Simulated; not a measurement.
# Cost against accuracy in the optics of Ga2SeO (model structure), part 2 of 2

How far do the settings move the optical read-outs of Ga2SeO (model structure)? The cell was made here by substitution or stacking, whether or not such a phase is known.

DFT, PBE, plane-wave PAW, default files, scalar-relativistic, independent-particle optical response without local fields.

So far. Step 4 (Functional LDA): The static polarisability goes from 5.15 to 6.10 Å, the least direct gap goes from 0.392 to 0.308 eV, the onset goes from 0.445 to 0.333 eV and the strongest peak goes from 5.69 to 5.62 eV, at about the same cost. Step 5 (Sum at the mesh points, 15×15×1): The static polarisability goes from 5.15 to 5.83 Å and the least direct gap stays at 0.392 eV, in 56 % of the base run's time.

### Step 7. Uniaxial strain, x +6.0 %

Deforming the cell changes overlaps and with them gaps and oscillator strengths.

File input.yaml:

```yaml
crystal:
  lattice:
    - [3.6702814157, 2.9e-09, 0.0]
    - [-1.8351407105, 2.9986386259, 0.0]
    - [0.0, 0.0, 32.5208567467]
  atoms:
    - { symbol: Se, position: [0.0, 0.0, 0.2468333217] }
    - { symbol: Ga, position: [0.6666666667, 0.3333333333, 0.3641412791] }
    - { symbol: Ga, position: [0.6666666667, 0.3333333333, 0.2876597779] }
    - { symbol: O, position: [0.0, 0.0, 0.3802166328] }
  periodic: [true, true, false]
kpoints:
  mp_grid: { grid: [9, 9, 1] }
scf:
  occupations: { method: fixed }
hamiltonian:
  xc: pbe
  pseudopotentials: { kind: paw }
output:
  optics:
    e_range: [0, 10]
    de: 0.05
    sigma: 0.15
    nscf_kmesh: { grid: [16, 16, 1] }
    bands: { spectra_wanted_up_to: 10 }
```

The run is started by

```bash
dft run input.yaml --threads 4 --pin off --max-ram 8192MiB --backend cpu --events-out ev --progress --plain --runs-dir out
```

Numbers of over 12 decimals in the logs are rounded to 6 here.

What it wrote:

```text
[...]
Crystal: 4 atoms, lattice volume = 357.920 Å³
Basis set: ecut = 420 eV, 6953 PW (Γ)
Bands: 29, of which v1, the nominal top of the filled ones, is band 24 counted from 1 (23 counted from 0)
[...]
k-points: 25 of 81 (time reversal used)
[...]
SCF 1 converged in 14 iterations: F = -13603.178909 eV  dr2 = 1.58e-12
[...]
SCF converged after 14 iterations
Free energy (F): -13603.178909 eV
[...]
Fermi energy:    -5.289708 eV
[...]
(head of the table of spectra)
# eps_inf(xx yy zz) = 2.869295 2.883419 2.497440
# eps_inf_bands = all
# eps_inf_summed_bands(xx yy zz) = 2.838539 2.852973 2.463649
# eps_inf_completed(xx yy zz) = 2.869295 2.883419 2.497440
# k_sum = mesh_cells
# eps2_relative_error = 0.0009
# eps_inf_relative_error = 0.0039
# f_sum_n_eff(xx yy zz) = 14.670839 14.729784 14.140061 of n_electrons = 48.000000
# f_sum_n_eff_momentum_only(xx yy zz) = 14.753577 14.750578 14.131402
# n_bands = 57
# n_bands_set_by = photon_energy
# valid_up_to_ev = 15.428524
# evaluated_top_ev = 65.550000
# all_electron_strengths = true
# band_completion = completed
# lanczos_steps = 9
# wanted_up_to_ev = 10.000000
# change_inside_cells = 0.0004 (estimated)
```

It took 78 s on 4 threads of Intel Xeon Platinum 8488C (Sapphire Rapids), shared host; peak memory 2.5 GiB.

This step gave:

```
static polarisability along x                         : 4.838 Å
onset (0.5 % absorbance, or the direct gap if higher) : 0.7846 eV
strongest absorbance peak                             : 4.360 eV
peak absorbance                                       : 23.15 %
least direct gap on the mesh                          : 0.5208 eV
spectra valid up to                                   : 15.43 eV
program's estimate of the k-sum error in Im epsilon   : 0.09 %
electrons in the f-sum                                : 14.67
```

The atoms keep their fractional positions in the strained cell; they aren't relaxed.

The static polarisability goes from 5.15 to 4.84 Å, the least direct gap goes from 0.392 to 0.521 eV, the onset goes from 0.445 to 0.785 eV and the strongest peak, at 5.69 eV before, now lies at 4.36 eV, at 2.2 times the base run's time.

### Step 8. Settings drawn wide

Against step 3, at the same geometry, the occupations and the smearing width change.

A run with unusual but legal settings.

input.yaml: that of step 7 with these lines changed.

```diff
@@ -2,4 +2,4 @@
   lattice:
-    - [3.6702814157, 2.9e-09, 0.0]
-    - [-1.8351407105, 2.9986386259, 0.0]
+    - [3.4625296374, 2.9e-09, 0.0]
+    - [-1.7312648212, 2.9986386259, 0.0]
     - [0.0, 0.0, 32.5208567467]
@@ -14,3 +14,3 @@
 scf:
-  occupations: { method: fixed }
+  occupations: { method: tetrahedron_uncorrected }
 hamiltonian:
@@ -23,3 +23,3 @@
     sigma: 0.15
-    nscf_kmesh: { grid: [16, 16, 1] }
+    nscf_kmesh: { grid: [15, 15, 1] }
     bands: { spectra_wanted_up_to: 10 }
```

What it wrote:

```text
[...]
Crystal: 4 atoms, lattice volume = 337.660 Å³
Basis set: ecut = 420 eV, 6547 PW (Γ)
Bands: 29, of which v1, the nominal top of the filled ones, is band 24 counted from 1 (23 counted from 0)
[...]
k-points: 12 of 81 (time reversal used)
[...]
SCF 1 converged in 13 iterations: F = -13603.294476 eV  dr2 = 6.47e-12
[...]
SCF converged after 13 iterations
Free energy (F): -13603.294476 eV
[...]
Fermi energy:    -4.993893 eV
[...]
(head of the table of spectra)
# eps_inf(xx yy zz) = 2.988217 2.988217 2.470077
# eps_inf_bands = all
# eps_inf_summed_bands(xx yy zz) = 2.957066 2.957066 2.435959
# eps_inf_completed(xx yy zz) = 2.988217 2.988217 2.470077
# k_sum = mesh_cells
# eps2_relative_error = 0.0004
# eps_inf_relative_error = 0.0039
# f_sum_n_eff(xx yy zz) = 14.873960 14.873960 14.313824 of n_electrons = 48.000000
# f_sum_n_eff_momentum_only(xx yy zz) = 14.776742 14.776742 14.195910
# n_bands = 57
# n_bands_set_by = photon_energy
# valid_up_to_ev = 15.608402
# evaluated_top_ev = 65.950000
# all_electron_strengths = true
# band_completion = completed
# lanczos_steps = 9
# wanted_up_to_ev = 10.000000
# change_inside_cells = 0.0003 (estimated)
```

Run time: 35 s. Hardware: 4 threads; peak memory 1.3 GiB.

This step gave:

| Property | Result |
| --- | --- |
| static polarisability along x | 5.145 Å |
| onset (0.5 % absorbance, or the direct gap if higher) | 0.4448 eV |
| strongest absorbance peak | 5.688 eV |
| peak absorbance | 22.67 % |
| least direct gap on the mesh | 0.3917 eV |
| spectra valid up to | 15.61 eV |
| program's estimate of the k-sum error in Im epsilon | 0.04 % |
| electrons in the f-sum | 14.87 |

The absorbance of the free sheet has structure finer than the step of the table below, so its rows give means over 0.5 eV, whole bins alone (the curve runs from 0 to 10 eV). Peaks (eV: height): base run 2.90: 8.12, 4.40: 21.6, 5.70: 22.6, 6.50: 19.0; settings drawn wide 2.90: 8.12, 4.40: 21.6, 5.70: 22.6, 6.50: 19.0.

The runs together. Absorbance of the free sheet against photon energy; means over each step:

```
photon energy (eV)  base run (%)  settings drawn wide (%)
               0.5         0.391                    0.391
               1.0         0.192                    0.192
               1.5         0.132                    0.132
               2.0         0.294                    0.294
               2.5          3.43                     3.43
               3.0          7.11                     7.11
               3.5          5.00                     5.00
               4.0          11.5                     11.5
               4.5          18.7                     18.7
               5.0          12.4                     12.4
               5.5          17.0                     17.0
               6.0          17.6                     17.6
               6.5          17.6                     17.6
               7.0          16.6                     16.6
               7.5          14.1                     14.1
               8.0          9.28                     9.28
               8.5          10.1                     10.1
               9.0          8.36                     8.36
               9.5          7.58                     7.58
```

The static polarisability stays at 5.15 Å, the least direct gap stays at 0.392 eV, the onset stays at 0.445 eV and the strongest peak stays at 5.69 eV, at about the same cost.

### Step 9. Cost and result

Missteps, static runs and runs along another axis are left out of this table.

Times are for 4 threads of Intel Xeon Platinum 8488C (Sapphire Rapids), shared host. The series side by side:

```
no.                                                run  static polarisability along x (Å)  least direct gap on the mesh (eV)  time  memory (GiB)
  1                                           spectrum                              5.145                             0.3917  35 s           1.3
  2                                     functional LDA                              6.103                             0.3083  33 s           1.3
  3  sum at the mesh points, 15×15×1 (k not converged)                              5.830                             0.3917  20 s           1.1
  4                          uniaxial strain, x +6.0 %                              4.838                             0.5208  78 s           2.5
  5                                settings drawn wide                              5.145                             0.3917  35 s           1.3
```

### Step 10. Results

```json
{
  "static polarisability along x": "5.15 Å",
  "onset (0.5 % absorbance, or the direct gap if higher)": "0.445 eV",
  "strongest absorbance peak": "5.69 eV",
  "peak absorbance": "22.7 %"
}
```

What this shows: The static polarisability, missteps apart, moves most in “functional LDA” (+19 %), “sum at the mesh points, 15×15×1” (+13 %) and “uniaxial strain, x +6.0 %” (-6 %). It changes by under 1 % in “settings drawn wide”. In the base run the highest peak of the absorbance is 22.7 % of normally incident light, at 5.69 eV (E ∥ x, up to 10 eV). Across the runs of step 9 the static polarisability along x runs from 4.84 Å (uniaxial strain, x +6.0 %) to 6.10 Å (functional LDA), while the wall time spans a factor of 4.0. Excitons and phonon-assisted transitions are missing, and so are local fields; PBE gaps are as a rule too small, which pulls the onset down and the polarisability up. In the base run ε includes the program's bounded estimate of what the bands above those summed add. In the base run the cell is 32.5 Å high, and the in-plane polarisability is (ε − 1) times that height over 4π; a run in another cell uses its own height.

[Logs are printed without paths, hosts, clocks, repeated set-up lines and the standing remarks that a program may print on its own settings, such as how far it seeks lower states.]

[Hosts, paths, dates, database ids (printed as entryN), source tags and the programs' standing remarks are cut or masked in the printed files.]
